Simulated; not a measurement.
# Bands, cutoff and cost in G0W0 for LaNbO4 (C2/c)

Aim: see how the G0W0 gap of LaNbO4 (C2/c) on LDA moves with empty bands and screening cutoff, and what each rung costs.

Main program and level: unnamed code; G0W0 on LDA, plane waves, PAW.

Report form: the programs' logs are mostly left out.

**1. Starting point**

It takes space group C2/c (No. 15, monoclinic). The conventional cell has a = 7.342 Å, b = 11.519 Å, c = 5.201 Å, α = 90.00°, β = 130.91°, γ = 90.00°. Nearest to La lie 8 O at 2.45 to 2.55 Å. Nearest to Nb lie 4 O at 1.85 to 1.91 Å. Nearest to O lie 1 Nb at 1.85 Å and 2 La at 2.45 to 2.52 Å. O has 2 Nb at 1.91 to 2.50 Å and 2 La at 2.49 to 2.55 Å nearest. Farther neighbours and most contacts between anions are not listed.

Geometry: measured cell, ions relaxed with LDA. The runs that relaxed it are not among those shown. Spin-orbit coupling is left out unless a step names it. The default PAW set here is soft_2. Its files were made with PBE.

**2. 125 empty bands, screening to 48 eV**

G0W0 replaces the xc potential by the self-energy, built once from these orbitals. Only a window of levels is corrected, while the sums run over the empty bands that the input names.

File input.yaml:

```yaml
crystal:
  lattice:
    - [3.6708003299, -5.7595, 0.0]
    - [3.6708003299, 5.7595, 0.0]
    - [-3.4059400324, 0.0, 3.931042379]
  atoms:
    - { symbol: La, position: [0.6299844719, 0.3700155281, 0.25] }
    - { symbol: La, position: [0.3700155281, 0.6299844719, 0.75] }
    - { symbol: Nb, position: [0.1021045416, 0.8978954584, 0.25] }
    - { symbol: Nb, position: [0.8978954584, 0.1021045416, 0.75] }
    - { symbol: O, position: [0.0552478889, 0.6492337013, 0.3415243402] }
    - { symbol: O, position: [0.3507662987, 0.9447521111, 0.1584756598] }
    - { symbol: O, position: [0.9447521111, 0.3507662987, 0.6584756598] }
    - { symbol: O, position: [0.6492337013, 0.0552478889, 0.8415243402] }
    - { symbol: O, position: [0.7953590848, 0.7316029856, 0.8130016407] }
    - { symbol: O, position: [0.2683970144, 0.2046409152, 0.6869983593] }
    - { symbol: O, position: [0.2046409152, 0.2683970144, 0.1869983593] }
    - { symbol: O, position: [0.7316029856, 0.7953590848, 0.3130016407] }
kpoints:
  mp_grid: { grid: [4, 4, 4] }
hamiltonian:
  xc: lda
scf:
  occupations: { method: fixed }
gw:
  n_empty_bands: 125
  ecut_chi: 48
  qp_bands: [v4, c4]
  qp_kpoints: band_edges
  screening: { model: contour_deformation }
```

The run is started by

```console
dft run input.yaml --threads 24 --pin off --max-ram 82944MiB --backend cuda --events-out ev --progress --plain --runs-dir out --devices 1 --max-vram 78GiB
```

Wall time 11 s (1 × NVIDIA GB200 (shared by 2 runs) with 24 threads of Arm Neoverse V2, shared host); peak memory 1.5 GiB.

Numbers from this step:

```
bands summed                                 : 173
RPA ε∞ on this mesh (eigenvalues)            : 4.545, 4.652, 5.067
plane waves in the screening matrix          : 117
q-points in the mesh                         : 64
G0W0 gap on the mesh                         : 5.530 eV
k of the valence top                         : 0, 0, 0
k of the conduction bottom                   : -0.5, -0.5, 0
starting gap on the mesh                     : 3.660 eV
Z at the valence top                         : 0.7572
Z at the conduction bottom                   : 0.8037
least direct G0W0 gap on the computed points : 5.673 eV
```

The gap on the mesh goes from 3.66 eV to 5.53 eV, a correction of +1.87 eV. Between the two edge states, bare exchange in place of the xc potential would open the gap by 11.09 eV, and correlation takes back 9.22 eV.

**3. 355 empty bands, screening to 96 eV**

Bands and screening cutoff are moved together, since each hides the error of the other.

Changes to input.yaml since step 2:

```diff
@@ -25,4 +25,4 @@
 gw:
-  n_empty_bands: 125
-  ecut_chi: 48
+  n_empty_bands: 355
+  ecut_chi: 96
   qp_bands: [v4, c4]
```

Wall time 21 s (1 × NVIDIA GB200 (shared by 2 runs) with 24 threads); peak memory 2.3 GiB.

This step gave:

```
bands summed                                 : 403
RPA ε∞ on this mesh (eigenvalues)            : 4.502, 4.616, 5.023
plane waves in the screening matrix          : 357
q-points in the mesh                         : 64
G0W0 gap on the mesh                         : 5.310 eV
k of the valence top                         : 0, 0, 0
k of the conduction bottom                   : -0.5, -0.5, 0
starting gap on the mesh                     : 3.660 eV
Z at the valence top                         : 0.7482
Z at the conduction bottom                   : 0.7980
least direct G0W0 gap on the computed points : 5.456 eV
```

Against the run with 4×4×4 mesh, 125 empty bands, screening to 48 eV, the gap moves by −0.22 eV.

**4. 763 empty bands, screening to 160 eV**

Changes to input.yaml since step 3:

```diff
@@ -25,4 +25,4 @@
 gw:
-  n_empty_bands: 355
-  ecut_chi: 96
+  n_empty_bands: 763
+  ecut_chi: 160.0
   qp_bands: [v4, c4]
```

It took 61 s on 1 × NVIDIA GB200 (shared by 2 runs) with 24 threads; peak memory 4.4 GiB.

Numbers from this step:

```
bands summed                                 : 811
RPA ε∞ on this mesh (eigenvalues)            : 4.487, 4.595, 4.996
plane waves in the screening matrix          : 749
G0W0 gap on the mesh                         : 5.364 eV
k of the valence top                         : 0, 0, 0
k of the conduction bottom                   : -0.5, -0.5, 0
starting gap on the mesh                     : 3.660 eV
least direct G0W0 gap on the computed points : 5.509 eV
```

Against the run with 4×4×4 mesh, 355 empty bands, screening to 96 eV, the gap moves by +0.05 eV.

**5. Changing the k mesh: 2×2×2 mesh, 355 empty bands, screening to 96 eV**

Only the mesh changes. It samples the long-range screening, which converges on its own terms. Bands and cutoff differ from the step before, so it is read against an earlier run that matches them.

Changes to input.yaml since step 4:

```diff
@@ -19,3 +19,3 @@
 kpoints:
-  mp_grid: { grid: [4, 4, 4] }
+  mp_grid: { grid: [2, 2, 2] }
 hamiltonian:
@@ -25,4 +25,4 @@
 gw:
-  n_empty_bands: 763
-  ecut_chi: 160.0
+  n_empty_bands: 355
+  ecut_chi: 96
   qp_bands: [v4, c4]
```

It took 2.8 s on 1 × NVIDIA GB200 (shared by 2 runs) with 24 threads; peak memory 1.4 GiB; 8.7 s of CPU time.

This step gave:

```
bands summed                                 : 403
RPA ε∞ on this mesh (eigenvalues)            : 4.530, 4.647, 5.090
plane waves in the screening matrix          : 357
G0W0 gap on the mesh                         : 5.311 eV
k of the valence top                         : 0, 0, 0
k of the conduction bottom                   : -0.5, -0.5, 0
starting gap on the mesh                     : 3.657 eV
least direct G0W0 gap on the computed points : 5.462 eV
```

Against the run with 4×4×4 mesh, 355 empty bands, screening to 96 eV, the gap moves by +0.0005 eV.

**6. Changing the frequency model: 4×4×4 mesh, 355 empty bands, screening to 96 eV, plasmon pole**

A plasmon pole stands in for the full frequency dependence of the screening; this run shows what that costs in accuracy.

Changes to input.yaml since step 5:

```diff
@@ -19,3 +19,3 @@
 kpoints:
-  mp_grid: { grid: [2, 2, 2] }
+  mp_grid: { grid: [4, 4, 4] }
 hamiltonian:
@@ -29,2 +29,2 @@
   qp_kpoints: band_edges
-  screening: { model: contour_deformation }
+  screening: { model: godby_needs }
```

Run time: 33 s. Hardware: 1 × NVIDIA GB200 (shared by 2 runs) with 24 threads; peak memory 3 GiB; 4.7 min of CPU time.

Numbers from this step:

```yaml
bands_summed: 403
plasmon_pole_fit_frequency: 28.22 eV
rpa_eps_infinity_on_this_mesh_eigenvalues: 4.502, 4.616, 5.023
plane_waves_in_the_screening_matrix: 357
g0w0_gap_on_the_mesh: 5.331 eV
k_of_the_valence_top: 0, 0, 0
k_of_the_conduction_bottom: -0.5, -0.5, 0
starting_gap_on_the_mesh: 3.660 eV
least_direct_g0w0_gap_on_the_computed_points: 5.478 eV
```

Against the run with 4×4×4 mesh, 355 empty bands, screening to 96 eV, the gap moves by +0.02 eV.

**7. Changing the files: 4×4×4 mesh, 355 empty bands, screening to 96 eV, hard PAW files**

Other atomic data (hard PAW) test the pseudisation: the cutoff goes from 420 to 930 eV, with the same valence electrons.

Changes to input.yaml since step 6:

```diff
@@ -22,2 +22,3 @@
   xc: lda
+  pseudopotentials: { kind: paw, source: dft }
 scf:
@@ -29,2 +30,2 @@
   qp_kpoints: band_edges
-  screening: { model: godby_needs }
+  screening: { model: contour_deformation }
```

Run time: 54 s. Hardware: 1 × NVIDIA GB200 (shared by 2 runs) with 24 threads; peak memory 4.4 GiB; 2.7 min of CPU time.

This step gave:

```
bands summed                                 : 403
RPA ε∞ on this mesh (eigenvalues)            : 4.501, 4.614, 5.022
plane waves in the screening matrix          : 357
G0W0 gap on the mesh                         : 5.306 eV
k of the valence top                         : 0, 0, 0
k of the conduction bottom                   : -0.5, -0.5, 0
starting gap on the mesh                     : 3.658 eV
least direct G0W0 gap on the computed points : 5.453 eV
```

Against the run with 4×4×4 mesh, 355 empty bands, screening to 96 eV, the gap moves by −0.004 eV.

**8. The runs together**

Times are wall times on 1 × NVIDIA GB200 (shared by 2 runs) with 24 threads of Arm Neoverse V2, shared host, good to a factor of about two.

| mesh | files | frequency | bands summed | cutoff (eV) | start (eV) | G0W0 (eV) | time | host memory (GiB) |
| --- | --- | --- | --- | --- | --- | --- | --- | --- |
| 4×4×4 | default PAW | contour deformation | 173 | 48 | 3.660 | 5.530 | 11 s | 1.5 |
| 4×4×4 | default PAW | contour deformation | 403 | 96 | 3.660 | 5.310 | 21 s | 2.3 |
| 4×4×4 | default PAW | contour deformation | 811 | 160 | 3.660 | 5.364 | 61 s | 4.4 |
| 2×2×2 | default PAW | contour deformation | 403 | 96 | 3.657 | 5.311 | 2.8 s | 1.4 |
| 4×4×4 | default PAW | plasmon pole | 403 | 96 | 3.660 | 5.331 | 33 s | 3.0 |
| 4×4×4 | hard PAW | contour deformation | 403 | 96 | 3.658 | 5.306 | 54 s | 4.4 |

The parts of the quasiparticle energy at the two band edges (eV; QP = start + Σx + Σc − Vxc):

| run | edge | start | Σx | Σc | Vxc | Z | QP |
| --- | --- | --- | --- | --- | --- | --- | --- |
| 173 bands | valence top | 8.63 | -25.83 | 4.77 | -21.07 | 0.76 | 8.64 |
| 173 bands | conduction bottom | 12.28 | -11.75 | -4.45 | -18.09 | 0.80 | 14.17 |
| 403 bands | valence top | 8.63 | -25.83 | 4.53 | -21.07 | 0.75 | 8.40 |
| 403 bands | conduction bottom | 12.28 | -11.75 | -4.91 | -18.09 | 0.80 | 13.71 |
| 811 bands | valence top | 8.63 | -25.83 | 4.27 | -21.07 | 0.74 | 8.14 |
| 811 bands | conduction bottom | 12.28 | -11.75 | -5.12 | -18.09 | 0.80 | 13.51 |

**9. Outcome**

* 173 bands, 48 eV: 5.530 eV
* 403 bands, 96 eV: 5.310 eV
* 811 bands, 160 eV: 5.364 eV
* mesh and start: 4×4×4, LDA

In words: From 173 to 811 bands the gap moves by −0.17 eV while the time grows 5.7-fold. Σc changes by −0.50 eV at the valence top and −0.67 eV at the conduction bottom, so the levels themselves move more than the gap between them. The gap turns back along the series, so no limit is drawn from it. On the 2×2×2 mesh in place of 4×4×4 the gap differs by +0.0005 eV, of which −0.002 eV is already in the start. The plasmon-pole model gives +0.02 eV against contour deformation, 1 % of the correction, and saved no time in this program. Hard PAW files move the gap by −0.004 eV at equal bands and cutoff, −0.002 eV of it in the start. Empty 4f levels lie among the conduction bands. Their place in the start is unsure; it enters the screening, and the edge itself where they lie low. The many-body steps are scalar-relativistic: spin-orbit coupling is not in them.

[Paths, hosts, dates, memory and timing lines, banners, echoed tables and standing remarks are left out of the program output.]

[Logs are printed without paths, hosts, clocks, repeated set-up lines and the standing remarks that a program may print on its own settings, such as how far it seeks lower states.]

[Runs of the session that timed out or met a known fault of the program may be left out.]

[Cells called generated may have been cut or substituted from an entry of the Crystallography Open Database or the Materials Project.]

[Hosts, paths, dates, database ids (printed as entryN), source tags and the programs' standing remarks are cut or masked in the printed files.]
